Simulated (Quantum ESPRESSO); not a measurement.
**NaFeAs: exchange couplings by hand from total energies**

Can a spin model with two couplings foretell the energy of a further order of NaFeAs?

Calculated with Quantum ESPRESSO 7.5; PBE; plane waves with GBRV 1.5 PBE potentials, no spin-orbit coupling.

### Step 1. Set-up

Symmetry: P4/nmm, No. 129, tetragonal system. The conventional cell has a = 3.877 Å, b = 3.877 Å, c = 7.322 Å, α = 90.00°, β = 90.00°, γ = 90.00°. Nearest to Na lie 5 As at 2.94 to 3.14 Å and 4 Fe at 3.26 Å. Nearest to Fe lie 4 As at 2.49 Å and 4 Fe at 2.74 Å and 4 Na at 3.26 Å. Nearest to As lie 4 Fe at 2.49 Å and 5 Na at 2.94 to 3.14 Å. Farther neighbours are not listed.

The cell comes from Materials Project 2023-11-01, a database of computed structures, and need not be the stable phase.

### Step 2. The parallel order

All energies count from this run.

Input file pw.in:

```
&CONTROL
  calculation = 'scf'
  prefix = 'pwscf'
  outdir = './tmp'
  pseudo_dir = './pseudo'
  disk_io = 'nowf'
  tprnfor = .true.
  tstress = .true.
/
&SYSTEM
  ibrav = 0
  celldm(1) = 8
  nat = 6
  ntyp = 3
  ecutwfc = 40
  ecutrho = 280
  nbnd = 43
  occupations = 'smearing'
  smearing = 'fd'
  degauss = 0.00734986
  nspin = 2
  starting_magnetization(1) = 0
  starting_magnetization(2) = 0.175
  starting_magnetization(3) = 0
/
&ELECTRONS
  conv_thr = 1.2d-08
  electron_maxstep = 150
  mixing_beta = 0.3
/
ATOMIC_SPECIES
Na     22.9898 na_pbe_v1.5.uspp.F.UPF
Fe     55.8450 fe_pbe_v1.5.uspp.F.UPF
As     74.9216 as_pbe_v1.uspp.F.UPF
CELL_PARAMETERS alat
   0.9157536549487    0.0000000000000    0.0000000000000
   0.0000000000000    0.9157536549487    0.0000000000000
   0.0000000000000    0.0000000000000    1.7296111017104
ATOMIC_POSITIONS crystal
Na      0.0000000000    0.5000000000    0.3571843000
Na      0.5000000000    0.0000000000    0.6428157000
Fe      0.0000000000    0.0000000000    0.0000000000
Fe      0.5000000000    0.5000000000    0.0000000000
As      0.5000000000    0.0000000000    0.2137191700
As      0.0000000000    0.5000000000    0.7862808300
K_POINTS automatic
10 10 6 0 0 0
```

On the command line:

```console
$ OMP_NUM_THREADS=1 mpirun -n 4 pw.x -nk 4 -in pw.in > pw.out
```

The log of the run:

```text
Program PWSCF v.7.5 starts
     [... lines left out ...]
     number of atoms/cell      =            6
     [... lines left out ...]
     number of electrons       =        60.00
     number of Kohn-Sham states=           43
     kinetic-energy cutoff     =      40.0000  Ry
     charge density cutoff     =     280.0000  Ry
     scf convergence threshold =      1.2E-08
     [... lines left out ...]
     16 Sym. Ops., with inversion, found ( 8 have fractional translation)
     [... lines left out ...]
     number of k points=    84  Fermi-Dirac smearing, width (Ry)=  0.0073
     [... lines left out ...]
     iteration # 16     ecut=    40.00 Ry     beta= 0.30
     [... lines left out ...]
     Magnetic moment per site  (integrated on atomic sphere of radius R)
     atom   1 (R=0.286)  charge=  8.2774  magn=  0.0091
     atom   2 (R=0.286)  charge=  8.2774  magn=  0.0091
     atom   3 (R=0.243)  charge= 14.3471  magn=  2.4225
     atom   4 (R=0.243)  charge= 14.3471  magn=  2.4225
     atom   5 (R=0.243)  charge=  2.8168  magn= -0.0521
     atom   6 (R=0.243)  charge=  2.8168  magn= -0.0521
     [... lines left out ...]
     the Fermi energy is     8.0643 ev
!    total energy              =    -772.03797854 Ry
     estimated scf accuracy    <       0.00000001 Ry
     smearing contrib. (-TS)   =      -0.01000474 Ry
     [... lines left out ...]
     total magnetization       =     4.88 Bohr mag/cell
     absolute magnetization    =     5.33 Bohr mag/cell
     convergence has been achieved in  16 iterations
     [... lines left out ...]
     Total force =     0.017926     Total SCF correction =     0.000141
     [... lines left out ...]
          total   stress  (Ry/bohr**3)                   (kbar)     P=       -9.50
     [... lines left out ...]
   JOB DONE.
```

It took 2.6 min on 4 MPI ranks of Arm Neoverse V2, shared host; peak memory 0.93 GiB.

Spin moment in the atom's sphere by atom:

| atom | spin moment in the atom's sphere (μB) |
| --- | --- |
| Na1 | 0.01 |
| Na2 | 0.01 |
| Fe3 | 2.42 |
| Fe4 | 2.42 |
| As5 | -0.05 |
| As6 | -0.05 |

Numbers from this step:

```yaml
smearing_term_ts: 0.1361 eV
pressure: -0.9495 GPa
magnetization: 4.884 μB
absolute_magnetization: 5.331 μB
final_state: ferromagnetic
```

### Step 3. The orders used for the fit

The other orders were run with the same settings, on meshes that hold the same points. Free energies are divided by the number of Fe atoms; q is in fractions of the reciprocal vectors of the first run's cell.

```csv
order,atoms,mesh,free energy (eV),eV per Fe,largest moment (μB)
F ++,6,10×10×6,-10504.1118,-5252.0559,2.42
"AF q=(1/2,1/2,0) +-+-",12,5×10×6,-21008.5692,-5252.1423,2.43
AF +-,6,10×10×6,-10504.1939,-5252.0969,2.32
```

### Step 4. Counting neighbours

With E = −Σ J e_i·e_j over ordered pairs of unit vectors, turning a neighbour from parallel to opposed costs 2J a Fe atom. So an order lies 2 Σ n J over the parallel one, n being the opposed neighbours in each shell.

```
shell  distance (Å)  neighbours  opposed in AF q=(1/2,1/2,0) +-+-  opposed in AF +-  opposed in AF q=(0,1/2,0) +-+-
   J1          2.74           4                                 2                 4                               2
   J2          3.88           4                                 4                 0                               2
   J3          5.48           4                                 0                 0                               4
```

Only J1 and J2 are kept.

### Step 5. Solving

```
2 × 2 × J1 + 2 × 4 × J2 = -86.4 meV    (AF q=(1/2,1/2,0) +-+-)
2 × 4 × J1 = -41.0 meV    (AF +-)
J1 = -5.12 meV
J2 = -8.24 meV
```

### Step 6. The test

The couplings now give the orders that were left out:

```
2 × 2 × (-5.12) + 2 × 2 × (-8.24) = -53.4 meV    (AF q=(0,1/2,0) +-+-)
```

The runs themselves:

```
              order  atoms    mesh  free energy (eV)   eV per Fe  largest moment (μB)  over the parallel order (meV)  foretold (meV)
AF q=(0,1/2,0) +-+-     12  10×5×6       -21008.5690  -5252.1422                 2.43                          -86.3           -53.4
```

### Step 7. Results

| Quantity | Value |
| --- | --- |
| J1 (Fe–Fe at 2.74 Å) | -5.12 meV |
| J2 (Fe–Fe at 3.88 Å) | -8.24 meV |
| largest miss on the orders left out | 33 meV |

In words: The model misses the order left out by 33 meV, 38 % of the largest energy difference, so it fails: these couplings alone don't describe the crystal. The largest moment changes by 4.5 % between the orders. Shells that were dropped are folded into the couplings or show in the miss. Energies are free energies at an electronic temperature of 1160 K, which lowers moments and differences where the moments are itinerant.

[Logs and program files are shortened in this print: banners, set-up blocks, solver, clock and traceback lines can be left out without a mark of their own.]

[Logs are printed without paths, hosts, clocks, repeated set-up lines and the standing remarks that a program may print on its own settings, such as how far it seeks lower states.]

[Hosts, paths, dates, database ids (printed as entryN), source tags and the programs' standing remarks are cut or masked in the printed files.]

[Where a cell is said to come from a database of computed structures, the database is the Materials Project.]
